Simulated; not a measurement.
# Angle-resolved view of monolayer TiBrO, part 2 of 5

Wanted: the bands by layer, the work function or ionisation potential, and valence spectra of monolayer TiBrO.

DFT, PBEsol, plane-wave PAW, default files, scalar-relativistic (the session's first sound run).

So far, work function, upper face (eV): step 3 (relaxing the atoms) 4.86.

## Step 4: Layer-resolved bands, DOS and potential

The main run: bands along the zone's path, the projected DOS and the planar potential.

Input file input.yaml:

```yaml
crystal:
  lattice:
    - [3.487, 0.0, 0.0]
    - [0.0, 3.787, 0.0]
    - [0.0, 0.0, 20.595024]
  atoms:
    - { symbol: Br, position: [0.5, 0.5, 0.62276621] }
    - { symbol: Ti, position: [0.0, 0.5, 0.5307055401], spin: -0.6 }
    - { symbol: O, position: [0.0, 0.0, 0.527168776] }
    - { symbol: O, position: [0.5, 0.5, 0.4728320036] }
    - { symbol: Ti, position: [0.5, 0.0, 0.4692950158], spin: 0.6 }
    - { symbol: Br, position: [0.0, 0.0, 0.3772324545] }
magnetization:
  spin_polarized: true
kpoints:
  mp_grid: { grid: [8, 8, 1] }
scf:
  occupations: { method: fermi_dirac, width: 0.02 }
  n_extra_bands: 8
hamiltonian:
  xc: pbesol
  pseudopotentials: { kind: paw }
output:
  forces: true
  write_potential: true
  volumetric_format: []
  efg: { contact_densities: true }
  dos:
    projected: true
    de: 0.05
    e_range: [-30, 12]
    method: { smearing: { sigma: 0.12, scheme: gaussian } }
  eigenstates:
    kpoints:
      - [0.5, 0.0, 0.0]
      - [0.45833333, 0.0, 0.0]
      - [0.41666667, 0.0, 0.0]
      - [0.375, 0.0, 0.0]
      - [0.33333333, 0.0, 0.0]
      - [0.29166667, 0.0, 0.0]
      # [... 40 more points ...]
      - [0.5, 0.08333333, 0.0]
      - [0.5, 0.04166667, 0.0]
    e_range: [-8.0, 6.0]
    unfold:
      supercell_matrix: [[1, 0, 0], [0, 1, 0], [0, 0, 1]]
      layers:
        axis: 3
        edges: [0.183011, 0.430984, 0.553651, 0.553751, 0.816987]
```

The run is started by

```console
> dft run input.yaml --threads 4 --pin off --max-ram 8192MiB --backend cpu --events-out ev --progress --plain --runs-dir out
```

Numbers of over 12 decimals in the logs are rounded to 6 here.

What it wrote:

```text
[...]
Crystal: 6 atoms, lattice volume = 271.963 Å³
Basis set: ecut = 420 eV, 5311 PW (Γ), exchange–correlation on 48×54×288 points (8 copies of the dense FFT grid, shifted against one another)
Bands: 33, of which v1, the nominal top of the filled ones, is band 25 counted from 1 (24 counted from 0)
Symmetry: 4 space group operations
[...]
k-points: 25 of 64
[...]
Starting moments: Σ|m| = 1.2 μB on 2 of 6 sites
[...]
SCF iter   1: F=—  HF=-11555.138320 eV  |F-HF|=—  |Δ(HF+E_count)|=         —  Δρ=3.72e-2 (↑3.72e-2 ↓3.72e-2)  dr2=1.61e1  dr2_m=2.92e-1  M=0.001 μB ∫|m|=0.112 μB  β_m=0.30  ethr=3.10e-3  ⟨swp⟩=8.9  Hψ=8607  notcnv=0
[...]
SCF iter  28: F=-11550.188334 eV  HF=-11550.188334 eV  |F-HF|=1.27e-11  |Δ(HF+E_count)|=  2.55e-11  Δρ=3.99e-8 (↑2.93e-8 ↓3.99e-8)  dr2=1.96e-11  dr2_m=1.69e-13  M=-0.237 μB ∫|m|=0.240 μB  ethr=1.00e-12  ⟨swp⟩=14.4  Hψ=10626  notcnv=0
SCF 1 converged in 28 iterations: F = -11550.188334 eV  dr2 = 1.96e-11
[...]
at 1 of the mixer's solves, the last at iteration 10, it left a direction of its history that read negative out of its fit and stepped the other way along it
[...]
SCF converged after 28 iterations
Magnetization: -0.2367 μB (24.8816 up, 25.1184 down)
Absolute magnetization: 0.2398 μB (∫|ρ↑−ρ↓|, with the PAW one-centre terms)
[...]
Per-site moments (μB) at R_I (Å): [(-0.000943668, 1.062504), (-0.068474, 0.781646), (-0.00473992, 0.781646), (-0.00474018, 0.781647), (-0.068475, 0.781647), (-0.000943607, 1.062516)]
Free energy (F): -11550.188334 eV
[...]
Internal energy: -11550.182928 eV  (E = F + TS)
E sigma→0 (E₀):  -11550.185631 eV
Entropy (-TS):   -0.005406 eV (-0.901 meV/atom)
Fermi energy:    0.232998 eV
[...]
--- Forces (eV/Å), atoms counted from 1 ---
  atom   1  Br     0.00000000     0.00000000     0.06079323
  atom   2  Ti     0.00000000     0.00000000     0.19070165
  atom   3  O      0.00000000     0.00000000     0.14823575
  atom   4  O      0.00000000     0.00000000    -0.14835358
  atom   5  Ti     0.00000000     0.00000000    -0.19093769
  atom   6  Br     0.00000000     0.00000000    -0.06044017
  max |Σ_I F_I| component: 8.04e-7 eV/Å
--- PAW observables at the nuclei: V_zz in 10²¹ V/m², potentials from the cell's mean, atoms counted from 1 ---
  atom   1  Br V_zz =   -21.215173   η = 0.0493   by run symmetry: allowed
            electrostatic potential = -4900.149536 V   contact ρ = 292714.157398 e/Å³   contact ρ_s (e/Å³): all electrons -0.043437, valence -0.042085
  atom   2  Ti V_zz =   -12.448714   η = 0.3084   by run symmetry: allowed
[...]
atom   3  O  V_zz =    -2.715864   η = 0.8247   by run symmetry: allowed
[...]
atom   4  O  V_zz =    -2.715806   η = 0.8248   by run symmetry: allowed
[...]
atom   5  Ti V_zz =   -12.448954   η = 0.3084   by run symmetry: allowed
[...]
atom   6  Br V_zz =   -21.215978   η = 0.0492   by run symmetry: allowed
[...]
--- Band table (eV; the first three rows and the last of 50) ---
  k-point 0 ↑: bands = [... 21 lower, -2.4348, -2.3487, -2.2324, -0.8937, -0.0886, 0.7642, 1.0442, 1.1768, ... 4 higher]
  k-point 1 ↑: bands = [... 21 lower, -2.6012, -2.3968, -2.2936, -0.5089, -0.0997, 0.8819, 1.1301, 1.1759, ... 4 higher]
  k-point 2 ↑: bands = [... 21 lower, -2.6174, -2.5740, -2.3559, -0.0460, 0.3364, 1.0171, 1.3474, 1.5284, ... 4 higher]
  k-point 24 ↓: bands = [... 21 lower, -3.6823, -3.1171, -3.1171, 0.7693, 0.7693, 1.8041, 1.8041, 2.0310, ... 4 higher]
```

Elapsed: 47 s, on 4 threads of Arm Neoverse V2, shared host; peak memory 0.84 GiB; 3 min of CPU time.

This step gave:

- free energy: -11550.1883 eV
- energy at zero smearing: -11550.1856 eV
- smearing term TS: 0.005406 eV
- Fermi energy: 0.2330 eV
- magnetization: -0.2367 μB
- absolute magnetization: 0.2398 μB
- site moments: -9.44e-4, -0.06847, -0.004740, -0.004740, -0.06847, -9.44e-4 μB
- zero of energy: Fermi level
- share of occupied states in no projected shell: 0.0056 of the occupied states in the window
- DOS at the Fermi level: 4.022 states/eV/cell
- work function, upper face: 4.853 eV
- work function, lower face: 4.853 eV

A(k,E), total, spin up over k along the path and E. Zero: Fermi level.

Ten even steps from '0' (0.0 eV⁻¹) to '9' (7.6 eV⁻¹), each cell a mean:
```
433234553100135667988788975644
545553322223654455555764124545
024443211244121000000003400000
441012355643310001443444665544
012234200002124453100000142000
001211222342220000000000003300
445221000210000000000000000144
000001222000000000000000000000
000000000000000000000000000000
111100000000000000000000000000
332222575542235300000000003443
001236544565521241000000342000
003432222212244457555444100000
442133100013311137844555444444
532331342222233320240000000356
024422102000000000014433454300
233210000100000000000011000012
765322222120000000000000025557
111344445643000000003455421441
222335443367753335542111355112
222111111222566654455443214532
000000000012120000000000031000
```
Columns: k along the path (Å⁻¹) from 0 to 3.46; rows upwards: E (eV) from -7.7 to 2.26.

A(k,E), total, spin dn over k along the path and E. Zero: Fermi level.

Values in eV⁻¹, 12 rows by 16 columns, each cell a mean:
```
3.2 3.3 3.4 2.7 2.6 1.5 2.0 3.3 2.8 4.1 5.5 6.1 4.5 4.2 4.0 3.1
2.2 2.6 2.4 2.8 2.8 3.1 2.2 1.2 1.5 2.5 1.5 0.9 2.0 1.8 1.1 2.0
1.9 1.3 2.2 1.8 1.3 0.8 2.0 2.1 2.3 2.3 1.9 2.4 2.3 3.1 2.2 2.4
2.3 2.3 1.3 1.0 1.2 1.9 0.9 0.2 0.1 0.1 0.1 0.1 0.1 0.1 1.9 2.3
0.2 0.1 0.2 1.1 0.9 0.1 0.1 0.1 0.1 0.0 0.0 0.0 0.0 0.1 0.1 0.2
2.1 1.5 1.2 2.2 2.6 1.8 1.3 1.9 0.8 0.1 0.1 0.1 0.1 0.2 1.9 2.3
0.2 1.9 2.9 3.2 3.1 3.0 3.3 2.8 3.5 2.9 2.0 2.2 2.2 2.0 0.5 0.2
3.0 1.8 2.7 1.5 1.2 1.7 2.5 2.2 2.4 4.1 3.4 2.6 2.3 2.0 2.2 3.3
1.8 2.9 1.6 1.1 1.2 0.4 0.1 0.2 0.2 0.1 1.5 2.2 2.0 2.3 2.5 1.3
4.1 3.2 2.2 1.9 1.7 1.3 0.1 0.1 0.1 0.1 0.1 0.3 0.5 2.0 2.4 4.0
1.6 1.8 2.8 3.4 3.5 4.1 4.4 2.2 2.4 2.4 2.7 2.7 2.9 2.6 2.3 1.3
0.8 0.7 0.5 0.4 0.6 1.2 1.9 2.5 2.2 2.1 1.8 2.0 1.4 1.7 2.1 1.2
```
Columns: k along the path (Å⁻¹) from 0 to 3.46; rows upwards: E (eV) from -7.7 to 2.26.

A(k,E), top over k along the path and E. Zero: Fermi level.

Ten even steps from '0' (0.0 eV⁻¹) to '9' (5.6 eV⁻¹), each cell a mean:
```
111001111000001111211112221111
111110000000110001111110001111
000111000011000000000000000000
100001122211100000011111111111
000111000000001111000000010000
000000100011000000000000001000
222100000000000000000000000122
000000000000000000000000000000
000000000000000000000000000000
111100000000000000000000000000
432233586643345300000000004554
001236645676631351000001352000
003432222212345469667556200000
442144100024421148955665544444
321330222222344430351000000234
013200000000000000016544454200
000000000000000000000011100000
332000000000000000000000012222
100110001100000000001111110121
000011100011100001110000000000
000000000000111111110000000100
000000000000000000000000000000
```
Columns: k along the path (Å⁻¹) from 0 to 3.46; rows upwards: E (eV) from -7.7 to 2.26.

A(k,E), middle over k along the path and E. Zero: Fermi level.

Ten even steps from '_' (0.0 eV⁻¹) to '@' (12.6 eV⁻¹), each cell a mean:
```
==--::::::========..______::==++++##@@@@%%########**++======
====++****--::::::::::--****====++++++**##%%##==::--++++====
..::====----::......--==..::......::::..______----______....
==--::....::--==++++==::--..______..::--========++++==++++==
....::::::--::....____::..::--====--::..........::++::____..
______::::..::::..::----::::________________________==::____
--====::..________::..________________________________::==--
__________::::::::..________________________________________
____________________________________________________________
____________________________________________________________
..____________..________________________________________....
________......______......__________________________________
____....____________________..__....________________________
....______________________________....__....................
--..________::::..____________________________________..----
__..::--::::..__::________________________________......____
::--::::..________..____________________________________..::
++++++::::::----::..::____________________________::----==++
____..--======++****==--________________--====++==::..==--..
::::::----======--==**%%##==------++++==::......--++++....::
----::............::::::++********++==++++++++==::..--++==--
____________________..::..::______________________==::______
```
Columns: k along the path (Å⁻¹) from 0 to 3.46; rows upwards: E (eV) from -7.7 to 2.26.

Peaks of A(k,E) at the labelled points: for each region the eleven nearest the zero at most, each over 6 % of that point's highest, and the highest may be left out; weight and spread sum the levels within three half widths or 0.3 eV, so near peaks share levels. Peaks of the spectral function, the first 40 of 128 rows:

| point | weight on | E (eV) | A (1/eV) | weight near the peak | rms spread of levels (eV) |
| --- | --- | --- | --- | --- | --- |
| X | total | -5.5 | 23.71 | 4 | 0.016 |
| X | total | -4.38 | 25.73 | 4 | 0.004 |
| X | total | -3.96 | 25.49 | 4 | 0.006 |
| X | total | -2.36 | 24.29 | 4 | 0.011 |
| X | total | -0.72 | 16.53 | 4 | 0.04 |
| X | total | -0.66 | 16.41 | 4 | 0.04 |
| X | total | 0.54 | 16.5 | 4 | 0.04 |
| X | total | 0.62 | 16.4 | 4 | 0.04 |
| X | total | 1.42 | 14.94 | 4 | 0.06 |
| X | total | 1.54 | 14.77 | 4 | 0.06 |
| X | total | 2.04 | 19.95 | 4 | 0.027 |
| X | top | -5.5 | 0.72 | 0.097 | 0.016 |
| X | top | -4.38 | 6.31 | 0.974 | 0.004 |
| X | top | -3.96 | 9.996 | 1.58 | 0.006 |
| X | top | -2.36 | 9.759 | 1.609 | 0.011 |
| X | top | -0.72 | 2.836 | 0.678 | 0.04 |
| X | top | -0.66 | 2.765 | 0.678 | 0.04 |
| X | top | 0.54 | 1.674 | 0.404 | 0.04 |
| X | top | 0.62 | 1.661 | 0.404 | 0.04 |
| X | top | 1.42 | 1.337 | 0.354 | 0.06 |
| X | top | 1.54 | 1.322 | 0.354 | 0.06 |
| X | top | 2.04 | 2.853 | 0.574 | 0.027 |
| X | middle | -5.5 | 22.65 | 3.869 | 0.016 |
| X | middle | -4.38 | 13.82 | 2.161 | 0.004 |
| X | middle | -3.96 | 6.618 | 1.018 | 0.006 |
| X | middle | -2.36 | 5.289 | 0.866 | 0.011 |
| X | middle | -0.72 | 11.55 | 2.813 | 0.04 |
| X | middle | -0.66 | 11.58 | 2.813 | 0.04 |
| X | middle | 0.54 | 13.91 | 3.375 | 0.04 |
| X | middle | 0.62 | 13.83 | 3.375 | 0.04 |
| X | middle | 1.42 | 12.93 | 3.469 | 0.06 |
| X | middle | 1.54 | 12.77 | 3.469 | 0.06 |
| X | middle | 2.04 | 15.21 | 3.046 | 0.027 |
| Γ | total | -1.28 | 7.116 | 2 | 0.075 |
| Γ | total | -1.12 | 7.012 | 2 | 0.075 |
| Γ | total | -0.38 | 9.047 | 2 | 0.034 |
| Γ | total | -0.34 | 9.042 | 2 | 0.034 |
| Γ | total | 0.46 | 9.065 | 3 | 0.118 |
| Γ | total | 0.52 | 9.351 | 4 | 0.145 |
| Γ | total | 0.82 | 12.68 | 5 | 0.141 |

The DOS has structure finer than the step of the table below, so its rows give means over 1 eV, whole bins alone (the curve runs from -22.7 to 2.12 eV). Peaks (eV: height): total -15.5: 8.66, -7.0: 9.56, -3.8: 8.18, 1.7: 9.81; Br 4p -4.8: 3.14, -3.8: 6.34, -3.3: 5.29; O 2p -8.1: 2.30, -7.5: 2.00, -7.0: 6.64; Ti 3d -7.0: 1.89, 0.0: 3.44, 0.9: 5.63, 1.7: 8.33; Ti 4s -20.7: 0.364, -15.6: 0.519, -8.1: 0.336, -7.5: 0.210.

* holds the states left over by the projection beside any projected weight of its own. Table of DOS by E, zero at the Fermi level; means over each step; 7 of 8 lines; values in states/eV/cell:

| E (eV) | total | Br 4p | O 2p | Ti 3d | Ti 4s | Ti 4p* | Br 4s |
| --- | --- | --- | --- | --- | --- | --- | --- |
| -22 | 0 | 0 | 0 | 0 | 0 | 0 | 0 |
| -21 | 0.692 | 6.2e-4 | 0.00220 | 0.0489 | 0.128 | 0.0105 | 7.1e-5 |
| -20 | 3.25 | 0.00321 | 0.00856 | 0.259 | 0.183 | 0.103 | 4.3e-4 |
| -19 | 0.0625 | 7.3e-5 | 1.5e-4 | 0.00245 | 0.00110 | 0.00295 | 1.5e-5 |
| -18 | 0 | 0 | 0 | 0 | 0 | 0 | 0 |
| -17 | 0 | 0 | 0 | 0 | 0 | 0 | 0 |
| -16 | 1.89 | 0.00675 | 0.00652 | 0.0467 | 0.127 | 0.00419 | 1.68 |
| -15 | 2.11 | 0.00908 | 0.00523 | 0.0765 | 0.0610 | 0.00428 | 1.95 |
| -14 | 0 | 0 | 0 | 0 | 0 | 0 | 0 |
| -13 | 0 | 0 | 0 | 0 | 0 | 0 | 0 |
| -12 | 0 | 0 | 0 | 0 | 0 | 0 | 0 |
| -11 | 0 | 0 | 0 | 0 | 0 | 0 | 0 |
| -10 | 0 | 0 | 0 | 0 | 0 | 0 | 0 |
| -9 | 0.0133 | 2.1e-4 | 0.00870 | 0.00275 | 0.00157 | 7.2e-5 | 1.4e-5 |
| -8 | 1.56 | 0.0274 | 1.04 | 0.305 | 0.145 | 0.0165 | 0.00899 |
| -7 | 5.59 | 0.321 | 3.86 | 1.13 | 0.125 | 0.0959 | 0.0382 |
| -6 | 4.08 | 0.384 | 2.86 | 0.663 | 0.0565 | 0.0799 | 0.0180 |
| -5 | 2.17 | 1.09 | 0.765 | 0.230 | 0.0367 | 0.0400 | 0.00281 |
| -4 | 4.95 | 3.83 | 0.429 | 0.476 | 0.0931 | 0.0473 | 0.0440 |
| -3 | 5.08 | 4.21 | 0.395 | 0.396 | 0.0247 | 0.0381 | 0.0116 |
| -2 | 0.558 | 0.480 | 0.0255 | 0.0479 | 2.4e-4 | 0.00341 | 3.5e-4 |
| -1 | 0.806 | 0.119 | 0.0467 | 0.631 | 0.00156 | 0.00656 | 5.0e-4 |
| 0 | 3.03 | 0.195 | 0.209 | 2.56 | 0.0157 | 0.0344 | 0.00553 |
| 1 | 4.74 | 0.211 | 0.301 | 4.13 | 0.0240 | 0.0517 | 0.0126 |

Simulated valence spectra by photon energy, shown to 13 eV, since a deeper line would dwarf them at some energies; the 100 % can be that line's tail at the edge; this run's widths, added to any smearing of the DOS itself: Gaussian 0.6 eV, Lorentzian 0.1 eV plus 0.05 an eV of depth. Intensity against binding energy, zero at the Fermi level; values in % of the maximum within 13 eV:

| binding energy (eV) | 21.2 eV | 150 eV | 1486.7 eV | 5414.7 eV |
| --- | --- | --- | --- | --- |
| -1 | 0.938 | 1.16 | 0.758 | 0.798 |
| 0 | 13.7 | 33.2 | 5.16 | 3.59 |
| 1 | 9.63 | 17.9 | 5.38 | 4.57 |
| 2 | 15.9 | 6.95 | 15.8 | 15.6 |
| 3 | 91.9 | 35.2 | 92.1 | 91.1 |
| 4 | 90.8 | 39.8 | 90.7 | 91.1 |
| 5 | 39.2 | 30.1 | 29.4 | 28.5 |
| 6 | 50.1 | 70.0 | 16.5 | 14.4 |
| 7 | 57.6 | 88.7 | 15.7 | 13.4 |
| 8 | 19.0 | 30.7 | 5.47 | 5.38 |
| 9 | 3.87 | 6.12 | 1.82 | 2.27 |
| 10 | 1.39 | 2.29 | 1.35 | 2.11 |
| 11 | 0.796 | 1.57 | 1.52 | 2.70 |
| 12 | - | 1.47 | 2.11 | 4.12 |

Maxima picked by a test of local sharpness, so broad peaks and shoulders can be missing; peaks within 0.45 eV of a curve's cut are left out. Valence peaks, by row:

| photon energy (eV) | binding energy (eV) | height (% of the maximum within 13 eV) | main shell | its share (%) |
| --- | --- | --- | --- | --- |
| 21.2 | 6.7 | 65.5 | O 2p | 72.94 |
| 21.2 | 3.65 | 100 | Br 4p | 88.94 |
| 21.2 | 0.4 | 19.25 | Ti 3d | 65.72 |
| 150 | 20.1 | 47.62 | O 2s | 90.47 |
| 150 | 15.5 | 25.48 | Br 4s | 84.63 |
| 150 | 6.7 | 100 | O 2p | 67 |
| 150 | 3.8 | 41.59 | Br 4p | 40.9 |
| 150 | 0.3 | 44.71 | Ti 3d | 91.4 |
| 1487 | 20.05 | 39.48 | O 2s | 94.67 |
| 1487 | 15.5 | 78.46 | Br 4s | 97.14 |
| 1487 | 6.65 | 18.08 | Br 4p | 50.21 |
| 1487 | 3.65 | 100 | Br 4p | 96.04 |
| 1487 | 0.55 | 8.305 | Br 4p | 66.39 |
| 5415 | 20.05 | 33.27 | O 2s | 89.1 |
| 5415 | 15.5 | 177.8 | Br 4s | 98.65 |
| 5415 | 6.65 | 15.26 | Br 4p | 58.91 |
| 5415 | 3.7 | 100 | Br 4p | 94.85 |
| 5415 | 0.6 | 6.379 | Br 4p | 86.45 |

The planar mean, electrostatic potential oscillates, so the rows of the table below give means over windows of 0.5 Å about each position, cut where the curve ends. Its maxima inside the range that stand out by 2 % of the span (Å: eV): 8.72: -0.514, 10.30: -11.5, 11.87: -0.514. Its minima: 7.72: -8.22, 9.87: -12.9, 10.73: -12.9, 12.87: -8.22.

From the Fermi level. Table of planar mean, electrostatic potential by z; means over each step:

| z (Å) | planar mean, electrostatic potential (eV) |
| --- | --- |
| 0.0 | 4.85 |
| 0.5 | 4.85 |
| 1.0 | 4.85 |
| 1.5 | 4.85 |
| 2.0 | 4.85 |
| 2.5 | 4.85 |
| 3.0 | 4.85 |
| 3.5 | 4.85 |
| 4.0 | 4.85 |
| 4.5 | 4.85 |
| 5.0 | 4.85 |
| 5.5 | 4.82 |
| 6.0 | 4.70 |
| 6.5 | 4.08 |
| 7.0 | 0.753 |
| 7.5 | -6.21 |
| 8.0 | -7.01 |
| 8.5 | -1.87 |
| 9.0 | -3.46 |
| 9.5 | -10.6 |
| 10.0 | -12.3 |
| 10.5 | -12.1 |
| 11.0 | -11.5 |
| 11.5 | -4.79 |
| 12.0 | -1.33 |
| 12.5 | -6.19 |
| 13.0 | -7.06 |
| 13.5 | -0.545 |
| 14.0 | 3.81 |
| 14.5 | 4.64 |
| 15.0 | 4.81 |
| 15.5 | 4.84 |
| 16.0 | 4.85 |
| 16.5 | 4.85 |
| 17.0 | 4.85 |
| 17.5 | 4.85 |
| 18.0 | 4.85 |
| 18.5 | 4.85 |
| 19.0 | 4.85 |
| 19.5 | 4.85 |
| 20.0 | 4.85 |

The intensity has structure finer than the step of the table below, so its rows give means over 1 eV, whole bins alone (the curve runs from -22.7 to 1.43 eV). Peaks (eV: height): Br K-beta valence -3.5: 100.0; Br K-beta valence, E along x -4.1: 90.1; Br K-beta valence, E along y -3.0: 119; Br K-beta valence, E along z -3.8: 108; Br L3-N1 -15.5: 100.0.

Shapes are the site's partial DOS without matrix elements, which overweights lines from ligand s bands. The intensity by emission energy less the core level's binding energy, zero at the Fermi level; means over each step; 7 of 10 lines; values in % of the unpolarised maximum:

| emission energy less the core level's binding energy (eV) | Br K-beta valence | Br K-beta valence, E along x | Br K-beta valence, E along y | Br K-beta valence, E along z | Br L3-N1 | Ti L-alpha | O K |
| --- | --- | --- | --- | --- | --- | --- | --- |
| -22 | 0.738 | 0.723 | 0.731 | 0.759 | 2.09 | 1.33 | 0.0947 |
| -21 | 0.838 | 0.818 | 0.827 | 0.868 | 2.90 | 4.58 | 0.152 |
| -20 | 0.952 | 0.930 | 0.938 | 0.987 | 4.28 | 7.50 | 0.211 |
| -19 | 1.08 | 1.06 | 1.05 | 1.11 | 6.93 | 2.90 | 0.165 |
| -18 | 1.24 | 1.24 | 1.19 | 1.28 | 13.0 | 1.15 | 0.160 |
| -17 | 1.45 | 1.48 | 1.38 | 1.51 | 30.3 | 1.07 | 0.197 |
| -16 | 1.74 | 1.79 | 1.62 | 1.81 | 77.2 | 2.95 | 0.323 |
| -15 | 2.04 | 2.10 | 1.89 | 2.13 | 79.2 | 3.28 | 0.370 |
| -14 | 2.38 | 2.43 | 2.22 | 2.49 | 31.4 | 1.01 | 0.363 |
| -13 | 2.88 | 2.94 | 2.68 | 3.02 | 13.3 | 0.691 | 0.470 |
| -12 | 3.62 | 3.69 | 3.33 | 3.83 | 7.11 | 0.738 | 0.669 |
| -11 | 4.73 | 4.84 | 4.29 | 5.06 | 4.42 | 0.998 | 1.05 |
| -10 | 6.50 | 6.65 | 5.76 | 7.07 | 3.08 | 1.71 | 1.97 |
| -9 | 9.52 | 9.73 | 8.22 | 10.6 | 2.45 | 5.00 | 6.26 |
| -8 | 15.0 | 15.4 | 12.4 | 17.1 | 2.47 | 20.2 | 28.4 |
| -7 | 24.4 | 26.7 | 18.9 | 27.4 | 2.93 | 54.1 | 79.0 |
| -6 | 39.1 | 47.8 | 28.2 | 41.3 | 2.45 | 40.3 | 67.1 |
| -5 | 64.6 | 76.2 | 48.2 | 69.5 | 1.95 | 19.3 | 24.5 |
| -4 | 93.2 | 88.9 | 87.4 | 103 | 2.55 | 27.9 | 13.8 |
| -3 | 92.2 | 76.3 | 115 | 84.9 | 1.75 | 23.6 | 10.6 |
| -2 | 59.6 | 47.4 | 85.8 | 45.5 | 0.911 | 8.61 | 2.40 |
| -1 | 32.3 | 25.4 | 47.6 | 24.0 | 0.657 | 38.4 | 1.99 |
| 0 | 18.9 | 15.0 | 27.2 | 14.2 | 0.566 | 58.8 | 2.81 |

(Part 2 of 5 ends here.)

[Logs are printed without paths, hosts, clocks, repeated set-up lines and the standing remarks that a program may print on its own settings, such as how far it seeks lower states.]

[Hosts, paths, dates, database ids (printed as entryN), source tags and the programs' standing remarks are cut or masked in the printed files.]

[Maps of the electrostatic potential energy from the program leave out the sawtooth potential of an applied field or a dipole correction, so their vacuum need not be flat; work functions include it.]
